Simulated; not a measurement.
## Magnetic state of AlNi3 from several starts

Aim: find out whether AlNi3 carries moments, and which collinear order costs least.

Method: PBE; plane-wave spin-polarised DFT, collinear, PAW, self-consistent single point; PAW set soft_1.

## (1) Set-up

Symmetry: Pm-3m, No. 221, cubic system. Conventional cell: a = 3.523 Å, b = 3.523 Å, c = 3.523 Å, α = 90.00°, β = 90.00°, γ = 90.00°. Nearest to Al lie 12 Ni at 2.49 Å. Nearest to Ni lie 4 Al at 2.49 Å and 8 Ni at 2.49 Å. Farther neighbours are not listed.

## (2) Start 1: ferro +++

A self-consistent run from these starting moments shows which magnetic state they lead to.

All moments start parallel, the simplest order.

input.yaml reads:

```yaml
crystal:
  lattice:
    - [3.5230547267, 0.0, 0.0]
    - [0.0, 3.5230547267, 0.0]
    - [0.0, 0.0, 3.5230547267]
  atoms:
    - { symbol: Al, position: [0.0, 0.0, 0.0] }
    - { symbol: Ni, position: [0.0, 0.5, 0.5], spin: 1.0 }
    - { symbol: Ni, position: [0.5, 0.0, 0.5], spin: 1.0 }
    - { symbol: Ni, position: [0.5, 0.5, 0.0], spin: 1.0 }
magnetization:
  spin_polarized: true
kpoints:
  mp_grid: { grid: [10, 10, 10] }
hamiltonian:
  xc: pbe
  pseudopotentials: { kind: paw, paw: { folder: soft_1 } }
scf:
  occupations: { method: fermi_dirac, width: 0.05 }
  lower_state_search: "off"
checkpoint:
  write: ground.run
  compress: false
  write_wavefunctions: false
  write_every: 100000
```

On the command line:

```bash
$ dft run input.yaml --threads 4 --pin off --max-ram 8192MiB --backend cpu --events-out ev --progress --plain --runs-dir out
```

Numbers of over 12 decimals in the logs are rounded to 6 here.

The log of the run:

```text
Engine: dft, aarch64-unknown-linux-gnu
Pseudopotentials: kind: paw
Pseudopotential: Al, paw, valence charge 3, recommended cutoff 420 eV (normal), soft_1/Al.paw
Pseudopotential: Ni, paw, valence charge 18, recommended cutoff 420 eV (normal), soft_1/Ni.paw
Functional definition: PBE
  parameter kappa = 0.804
  parameter beta = 0.066725
  exchange = pbe_x(kappa = kappa, mu = beta*pi^2/3)
  correlation = pbe_c(beta = beta)
Crystal: 4 atoms, lattice volume = 43.728 Å³
Basis set: ecut = 420 eV, 847 PW (Γ)
Bands: 36, of which v1, the nominal top of the filled ones, is band 29 counted from 1 (28 counted from 0)
Symmetry: 48 space group operations
Space group: Pm-3m (ITA 221), of the structure as read, at distance tolerance 3.5e-5 Å
Magnetic group: BNS 221.92 (UNI 1594), of the structure as read, at distance tolerance 3.5e-5 Å
k-points: 56 of 1000
Non-local potential: Al, projectors of the file, l = 0: 2, l = 1: 2, l = 2: 1
Non-local potential: Ni, projectors of the file, l = 0: 3, l = 1: 2, l = 2: 3, l = 3: 1
PAW form: soft (Blöchl's): semilocal exchange-correlation on the pseudo side does not see the compensation charge
PAW one-centre angular grid: Al, 110 points (default); XC on 64 Gauss nodes
PAW one-centre angular grid: Ni, 590 points (default); XC on 64 Gauss nodes
Initial density: superposition of atomic densities (chi_scale 0.1, normalization cell)
Starting moments: Σ|m| = 3 μB on 3 of 4 sites
Initial wavefunctions: pseudopotential atomic-orbital guess
Functional: x = pbe(κ = 0.804, μ = 0.219515), c = pbe(β = 0.066725)
iter 1 solved again at ethr=2.44e-3 eV; its pass at ethr=3.10e-3 eV (dr2=1.39e0 eV) is discarded
SCF iter   1: F=—  HF=-18058.540862 eV  |F-HF|=—  |Δ(HF+E_count)|=         —  Δρ=9.21e-2 (↑4.85e-2 ↓9.21e-2)  dr2=1.38e0  dr2_m=1.88e0  M=0.985 μB ∫|m|=1.248 μB  β_m=0.30  ethr=2.44e-3  ⟨swp⟩=1.2  Hψ=19700  notcnv=0
preconditioner: auto → Kerker (q_TF=auto, 2.852 Å⁻¹)  [metal: Δε(μ)=0.005 eV  Ē_g=8.741 eV  σ=0.050 eV  W_gap=0.02  n_scr=18 (ndim 8)  ℏωp=32.3 eV  f_vac=0.000  D(μ)=3.04/eV (n_scr^D=26)]
spin=Collinear: Kerker preconditioning applied to the charge; magnetization (m = ρ↑ − ρ↓) channel mixes plain (no charge-response kernel on spin).
SCF iter   2: F=—  HF=-18058.471067 eV  |F-HF|=—  |Δ(HF+E_count)|=   6.98e-2  Δρ=5.23e-2 (↑5.23e-2 ↓4.80e-2)  dr2=3.89e-1  dr2_m=9.34e-1  M=0.986 μB ∫|m|=1.254 μB  β_m=0.30  ethr=2.43e-3  ⟨swp⟩=2.6  Hψ=5866  notcnv=0
SCF iter   3: F=—  HF=-18058.441634 eV  |F-HF|=—  |Δ(HF+E_count)|=   2.94e-2  Δρ=4.08e-2 (↑3.60e-2 ↓4.08e-2)  dr2=2.90e-1  dr2_m=5.55e-1  M=0.924 μB ∫|m|=1.186 μB  β_m=0.30  ethr=6.83e-4  ⟨swp⟩=2.0  Hψ=5422  notcnv=0  defer=149
SCF iter   4: F=—  HF=-18058.348755 eV  |F-HF|=—  |Δ(HF+E_count)|=   9.29e-2  Δρ=3.00e-2 (↑3.00e-2 ↓2.35e-2)  dr2=1.79e-2  dr2_m=2.79e-1  M=0.923 μB ∫|m|=1.180 μB  β_m=0.30  ethr=5.10e-4  ⟨swp⟩=2.8  Hψ=6641  notcnv=0  defer=174
SCF iter   5: F=—  HF=-18058.358951 eV  |F-HF|=—  |Δ(HF+E_count)|=   1.02e-2  Δρ=2.24e-2 (↑2.24e-2 ↓2.00e-2)  dr2=4.78e-3  dr2_m=1.76e-1  M=0.875 μB ∫|m|=1.132 μB  β_m=0.30  ethr=3.14e-5  ⟨swp⟩=2.6  Hψ=7333  notcnv=0  defer=186
SCF iter   6: F=—  HF=-18058.366144 eV  |F-HF|=—  |Δ(HF+E_count)|=   7.19e-3  Δρ=1.76e-2 (↑1.76e-2 ↓1.50e-2)  dr2=2.88e-3  dr2_m=1.06e-1  M=0.846 μB ∫|m|=1.100 μB  β_m=0.30  ethr=8.39e-6  ⟨swp⟩=2.0  Hψ=7688  notcnv=0  defer=186
SCF iter   7: F=—  HF=-18058.372752 eV  |F-HF|=—  |Δ(HF+E_count)|=   6.61e-3  Δρ=1.34e-2 (↑1.34e-2 ↓1.29e-2)  dr2=3.21e-4  dr2_m=6.91e-2  M=0.814 μB ∫|m|=1.065 μB  β_m=0.30  ethr=5.05e-6  ⟨swp⟩=1.6  Hψ=4432  notcnv=0  defer=187
SCF iter   8: F=—  HF=-18058.376644 eV  |F-HF|=—  |Δ(HF+E_count)|=   3.89e-3  Δρ=1.08e-2 (↑1.04e-2 ↓1.08e-2)  dr2=3.67e-5  dr2_m=4.47e-2  M=0.791 μB ∫|m|=1.037 μB  β_m=0.30  ethr=5.63e-7  ⟨swp⟩=2.0  Hψ=7296  notcnv=0  defer=187
Mixer restart at iter 8: flushing history
spin-set hold released at iteration 8 (site moments contracting): the magnetisation degrees of freedom join the quasi-Newton model from the next iteration; the mixer history was flushed
SCF iter   9: F=—  HF=-18058.379422 eV  |F-HF|=—  |Δ(HF+E_count)|=   2.78e-3  Δρ=8.90e-3 (↑8.04e-3 ↓8.90e-3)  dr2=1.96e-4  dr2_m=2.88e-2  M=0.774 μB ∫|m|=1.014 μB  β_m=0.54  ethr=6.44e-8  ⟨swp⟩=2.0  Hψ=6864  notcnv=0  defer=187
SCF iter  10: F=—  HF=-18058.384389 eV  |F-HF|=—  |Δ(HF+E_count)|=   4.97e-3  Δρ=3.31e-3 (↑3.31e-3 ↓3.52e-4)  dr2=2.85e-3  dr2_m=9.53e-4  M=0.723 μB ∫|m|=0.933 μB  β_m=0.47  ethr=6.44e-8  ⟨swp⟩=2.6  Hψ=8312  notcnv=0  defer=187
SCF iter  11: F=—  HF=-18058.383987 eV  |F-HF|=—  |Δ(HF+E_count)|=   4.02e-4  Δρ=4.96e-4 (↑4.72e-4 ↓4.96e-4)  dr2=8.88e-6  dr2_m=9.06e-5  M=0.708 μB ∫|m|=0.910 μB  β_m=0.73  ethr=6.44e-8  ⟨swp⟩=2.8  Hψ=8159  notcnv=0  defer=187
SCF iter  12: F=—  HF=-18058.384122 eV  |F-HF|=—  |Δ(HF+E_count)|=   1.35e-4  Δρ=4.30e-4 (↑4.30e-4 ↓2.13e-4)  dr2=1.76e-5  dr2_m=3.68e-5  M=0.705 μB ∫|m|=0.899 μB  β_m=0.87  ethr=1.56e-8  ⟨swp⟩=2.0  Hψ=7057  notcnv=0  defer=187
SCF iter  13: F=—  HF=-18058.384176 eV  |F-HF|=—  |Δ(HF+E_count)|=   5.38e-5  Δρ=1.64e-4 (↑1.64e-4 ↓8.53e-5)  dr2=1.61e-5  dr2_m=8.01e-7  M=0.701 μB ∫|m|=0.885 μB  β_m=0.85  ethr=1.56e-8  ⟨swp⟩=2.0  Hψ=7057  notcnv=0  defer=187
SCF iter  14: F=—  HF=-18058.384175 eV  |F-HF|=—  |Δ(HF+E_count)|=   1.37e-6  Δρ=6.92e-5 (↑4.37e-5 ↓6.92e-5)  dr2=3.04e-6  dr2_m=9.76e-8  M=0.699 μB ∫|m|=0.883 μB  β_m=0.93  ethr=1.56e-8  ⟨swp⟩=2.4  Hψ=6350  notcnv=0  defer=187
SCF iter  15: F=—  HF=-18058.384175 eV  |F-HF|=—  |Δ(HF+E_count)|=   8.05e-8  Δρ=2.91e-5 (↑1.13e-5 ↓2.91e-5)  dr2=3.82e-7  dr2_m=4.34e-8  M=0.699 μB ∫|m|=0.883 μB  β_m=0.85  ethr=5.33e-9  ⟨swp⟩=1.0  Hψ=3843  notcnv=0  defer=187
iter 16 did not close the SCF: its close was put off for a magnetic moment that had not settled (scf_convergence_deferred on its scf_iter line)
SCF iter  16: F=-18058.384175 eV  HF=-18058.384175 eV  |F-HF|=8.00e-11  |Δ(HF+E_count)|=   4.95e-8  Δρ=2.74e-6 (↑2.74e-6 ↓2.39e-6)  dr2=1.13e-9  dr2_m=2.49e-9  M=0.699 μB ∫|m|=0.883 μB  β_m=0.92  ethr=1.75e-10  ⟨swp⟩=2.0  Hψ=11510  notcnv=0
SCF iter  17: F=-18058.384175 eV  HF=-18058.384175 eV  |F-HF|=4.00e-11  |Δ(HF+E_count)|=  9.57e-10  Δρ=8.24e-7 (↑5.76e-7 ↓8.24e-7)  dr2=1.36e-10  dr2_m=1.76e-10  M=0.699 μB ∫|m|=0.882 μB  ethr=1.98e-12  ⟨swp⟩=1.9  Hψ=11169  notcnv=0
SCF 1 converged in 17 iterations: F = -18058.384175 eV  dr2 = 1.36e-10
  greatest PAW one-centre occupation: 1.000 electrons in one spin orbital (limit 2), on the Ni atom at site 3 (counted from 0), in its partial waves of l = 1
SCF converged after 17 iterations
Magnetization: 0.6992 μB (28.8496 up, 28.1504 down)
Absolute magnetization: 0.8824 μB (∫|ρ↑−ρ↓|, with the PAW one-centre terms)
Spin contamination: 0.0115 ħ² per cell (⟨S²⟩ above its minimum at these occupations)
Per-site moments (μB) at R_I (Å): [(-0.016338, 1.027610), (0.259941, 1.027610), (0.259941, 1.027610), (0.259941, 1.027610)]
Free energy (F): -18058.384175 eV
Harris-Foulkes:  -18058.384175 eV  (|F-HF|=4.00e-11)
Internal energy: -18058.356874 eV  (E = F + TS)
E sigma→0 (E₀):  -18058.370525 eV
Entropy (-TS):   -0.027300 eV (-6.825 meV/atom)
Fermi energy:    16.297752 eV
--- Per-component energies (eV) ---
  E_band       = -911.308830
  E_kinetic    = 1050.865805
  E_local      = -9767.498831  (includes V_loc(G=0)·N_el)
  E_nonlocal   = -344.814724
  E_hartree    = 5210.984460
  E_xc         = -380.010661
  E_vxc        = -471.013907  (∫ρ·V_xc dr)
  E_paw        = -5439.706562  (= ΣΔE_a)
  E_vpaw       = -1800.819543  (= ΣTr[D̂ρ^β])
  E_aug_tail   = 0.003181  (compensation charges beyond the density's cutoff)
  E_ewald      = -8388.179542
  E_smearing   = -0.027300  (= −TS)
  E_closure    = 0.000000  (closes the sum)
  Σ components = -18058.384175   (vs F -18058.384175, Δ=0.00e0)
```

Elapsed: 4.9 s, on 4 threads of Arm Neoverse V1, shared host; peak memory 0.39 GiB.

The column dr2 measures how far the density is from self-consistency, as an energy; F and HF (Harris–Foulkes) agree once it is small.

Site moment by atom:

```
atom  site moment (μB)
 Al1            -0.016
 Ni2             0.260
 Ni3             0.260
 Ni4             0.260
```

The run ends ferromagnetic, with moments up to 0.260 μB.

## (3) Start 2: antiferro q=(1/2,1/2,1/2) +−+−+−

Wavevectors q are in fractions of the reciprocal vectors of the first cell as typed.

Opposed moments come next; the k mesh has the same density, so that energies compare.

The cell is doubled to 8 atoms to hold this order.

input.yaml, the sections that differ from step 2:

```yaml
crystal:
  lattice:
    - [7.0461094534, 0.0, 0.0]
    - [3.5230547267, 3.5230547267, 0.0]
    - [3.5230547267, 0.0, 3.5230547267]
  atoms:
    - { symbol: Al, position: [0.0, 0.0, 0.0] }
    - { symbol: Al, position: [0.5, 0.0, 0.0] }
    - { symbol: Ni, position: [0.5, 0.5, 0.5], spin: 1.0 }
    - { symbol: Ni, position: [0.0, 0.5, 0.5], spin: -1.0 }
    - { symbol: Ni, position: [0.0, 0.0, 0.5], spin: 1.0 }
    - { symbol: Ni, position: [0.5, 0.0, 0.5], spin: -1.0 }
    - { symbol: Ni, position: [0.0, 0.5, 0.0], spin: 1.0 }
    - { symbol: Ni, position: [0.5, 0.5, 0.0], spin: -1.0 }
kpoints:
  mp_grid: { grid: [5, 10, 10] }
# magnetization, hamiltonian, scf, checkpoint: as in step 2
```

The log of the run:

```text
[...]
Crystal: 8 atoms, lattice volume = 87.456 Å³
Basis set: ecut = 420 eV, 1687 PW (Γ)
Bands: 72, of which v1, the nominal top of the filled ones, is band 57 counted from 1 (56 counted from 0)
Symmetry: 12 space group operations
[...]
k-points: 58 of 500
[...]
Starting moments: Σ|m| = 6 μB on 6 of 8 sites
Starting magnetic order: antiferromagnet; a translation exchanges its spin sublattices: spin-degenerate at every k-point
[...]
SCF iter  21: F=-36116.748488 eV  HF=-36116.748488 eV  |F-HF|=1.46e-11  |Δ(HF+E_count)|=  1.38e-10  Δρ=2.01e-7 (↑2.01e-7 ↓2.01e-7)  dr2=3.32e-11  dr2_m=1.73e-11  M=0.000 μB ∫|m|=0.000 μB  ethr=1.00e-12  ⟨swp⟩=1.4  Hψ=11441  notcnv=0
WARN: the starting moments were not kept: the SCF closed with an absolute magnetisation of 8.8e-6 μB, where they sum to 6 μB in size (6 sites). That is at most 0.1 of that sum. Measured as dr2_m measures the in/out step, that magnetisation stands 1.6e-11 eV from none, at or under the dr2_threshold of 1.0e-7 eV: it is no larger than a step whose dr2_m would equal this threshold. The system may hold no moment; this SCF [...]
SCF 1 converged in 21 iterations: F = -36116.748488 eV  dr2 = 3.32e-11
[...]
SCF converged after 21 iterations
Magnetization: 0.0000 μB (57.0000 up, 57.0000 down)
Absolute magnetization: 0.0000 μB (∫|ρ↑−ρ↓|, with the PAW one-centre terms)
[...]
Per-site moments (μB) at R_I (Å): [(-7.816997896884574e-8, 1.027610), (7.816997896884574e-8, 1.027610), (-5.415554542485685e-7, 1.027610), (5.415554542485685e-7, 1.027610), (-5.415554543574474e-7, 1.027610), (5.415554543574474e-7, 1.027610), (-5.415554543897729e-7, 1.027610), (5.415554543897729e-7, 1.027610)]
Free energy (F): -36116.748488 eV
[...]
Internal energy: -36116.664322 eV  (E = F + TS)
E sigma→0 (E₀):  -36116.706405 eV
Entropy (-TS):   -0.084166 eV (-10.521 meV/atom)
Fermi energy:    16.257551 eV
[...]
```

The job ended after 15 s (4 threads; peak memory 0.74 GiB).

The site moment vanishes on all atoms.

The run ends non-magnetic by the rule used here (no moment over 0.15 μB; the largest is 0.000), 2.48 meV an atom above the first run in free energy.

## (4) Run 3 (antiferro q=(0,0,1/2) +−+−+−)

A self-consistent run from these starting moments shows which magnetic state they lead to.

This order needs a doubled cell of 8 atoms.

This run holds the same structure in another cell (a 7.046 → 3.523 Å, b 4.982 → 3.523 Å, c 4.982 → 7.046 Å, α 60.0 → 90.0°, β 45.0 → 90.0°, γ 45.0 → 90.0°).

input.yaml, the sections that differ from step 3:

```yaml
crystal:
  lattice:
    - [3.5230547267, 0.0, 0.0]
    - [0.0, 3.5230547267, 0.0]
    - [0.0, 0.0, 7.0461094534]
  atoms:
    - { symbol: Al, position: [0.0, 0.0, 0.0] }
    - { symbol: Al, position: [0.0, 0.0, 0.5] }
    - { symbol: Ni, position: [0.0, 0.5, 0.25], spin: 1.0 }
    - { symbol: Ni, position: [0.0, 0.5, 0.75], spin: -1.0 }
    - { symbol: Ni, position: [0.5, 0.0, 0.25], spin: 1.0 }
    - { symbol: Ni, position: [0.5, 0.0, 0.75], spin: -1.0 }
    - { symbol: Ni, position: [0.5, 0.5, 0.0], spin: 1.0 }
    - { symbol: Ni, position: [0.5, 0.5, 0.5], spin: -1.0 }
kpoints:
  mp_grid: { grid: [10, 10, 5] }
# magnetization, hamiltonian, scf, checkpoint: as in step 3
```

The log of the run:

```text
[...]
Crystal: 8 atoms, lattice volume = 87.456 Å³
Basis set: ecut = 420 eV, 1699 PW (Γ)
Bands: 72, of which v1, the nominal top of the filled ones, is band 57 counted from 1 (56 counted from 0)
Symmetry: 8 space group operations
[...]
k-points: 63 of 500 (time reversal used)
[...]
Starting moments: Σ|m| = 6 μB on 6 of 8 sites
[...]
Free energy (F): -36116.748356 eV
[...]
Internal energy: -36116.664190 eV  (E = F + TS)
E sigma→0 (E₀):  -36116.706273 eV
Entropy (-TS):   -0.084166 eV (-10.521 meV/atom)
Fermi energy:    16.257560 eV
[...]
[key lines of the parts left out:]
SCF converged after 23 iterations
Magnetization: 0.0000 μB (57.0000 up, 57.0000 down)
```

Elapsed: 27 s, on 4 threads; peak memory 0.69 GiB.

The site moment vanishes on all atoms.

The run ends non-magnetic by the rule used here (no moment over 0.15 μB; the largest is 0.000), 2.50 meV an atom above the first run in free energy.

## (5) Run 4 (ferri ++−)

input.yaml, the sections that differ from step 4:

```yaml
crystal:
  lattice:
    - [3.5230547267, 0.0, 0.0]
    - [0.0, 3.5230547267, 0.0]
    - [0.0, 0.0, 3.5230547267]
  atoms:
    - { symbol: Al, position: [0.0, 0.0, 0.0] }
    - { symbol: Ni, position: [0.0, 0.5, 0.5], spin: 1.0 }
    - { symbol: Ni, position: [0.5, 0.0, 0.5], spin: 1.0 }
    - { symbol: Ni, position: [0.5, 0.5, 0.0], spin: -1.0 }
kpoints:
  mp_grid: { grid: [10, 10, 10] }
# magnetization, hamiltonian, scf, checkpoint: as in step 4
```

The log of the run:

```text
[...]
Crystal: 4 atoms, lattice volume = 43.728 Å³
Basis set: ecut = 420 eV, 847 PW (Γ)
Bands: 36, of which v1, the nominal top of the filled ones, is band 29 counted from 1 (28 counted from 0)
Symmetry: 16 space group operations
[...]
k-points: 126 of 1000
[...]
Starting moments: Σ|m| = 3 μB on 3 of 4 sites
[...]
SCF iter  21: F=-18058.384175 eV  HF=-18058.384175 eV  |F-HF|=7.49e-10  |Δ(HF+E_count)|=   1.13e-8  Δρ=7.06e-7 (↑7.06e-7 ↓5.56e-7)  dr2=6.68e-10  dr2_m=2.55e-11  M=0.699 μB ∫|m|=0.882 μB  ethr=1.75e-10  ⟨swp⟩=2.0  Hψ=17295  notcnv=0
SCF 1 converged in 21 iterations: F = -18058.384175 eV  dr2 = 6.68e-10
[...]
SCF converged after 21 iterations
Magnetization: 0.6992 μB (28.8496 up, 28.1504 down)
Absolute magnetization: 0.8825 μB (∫|ρ↑−ρ↓|, with the PAW one-centre terms)
[...]
Per-site moments (μB) at R_I (Å): [(-0.016340, 1.027610), (0.259950, 1.027610), (0.259950, 1.027610), (0.259947, 1.027610)]
Free energy (F): -18058.384175 eV
[...]
Internal energy: -18058.356875 eV  (E = F + TS)
E sigma→0 (E₀):  -18058.370525 eV
Entropy (-TS):   -0.027299 eV (-6.825 meV/atom)
Fermi energy:    16.297763 eV
[...]
```

It took 11 s on 4 threads; peak memory 0.52 GiB; 42 s of CPU time.

The run ends ferromagnetic, with moments up to 0.260 μB; some typed moments turned over.

(Part 1 of 2 ends here.)

[Logs and program files are shortened in this print: banners, set-up blocks, solver, clock and traceback lines can be left out without a mark of their own.]

[Logs are printed without paths, hosts, clocks, repeated set-up lines and the standing remarks that a program may print on its own settings, such as how far it seeks lower states.]

[Hosts, paths, dates, database ids (printed as entryN), source tags and the programs' standing remarks are cut or masked in the printed files.]

[Where a cell is said to come from a database of computed structures, the database is the Materials Project.]
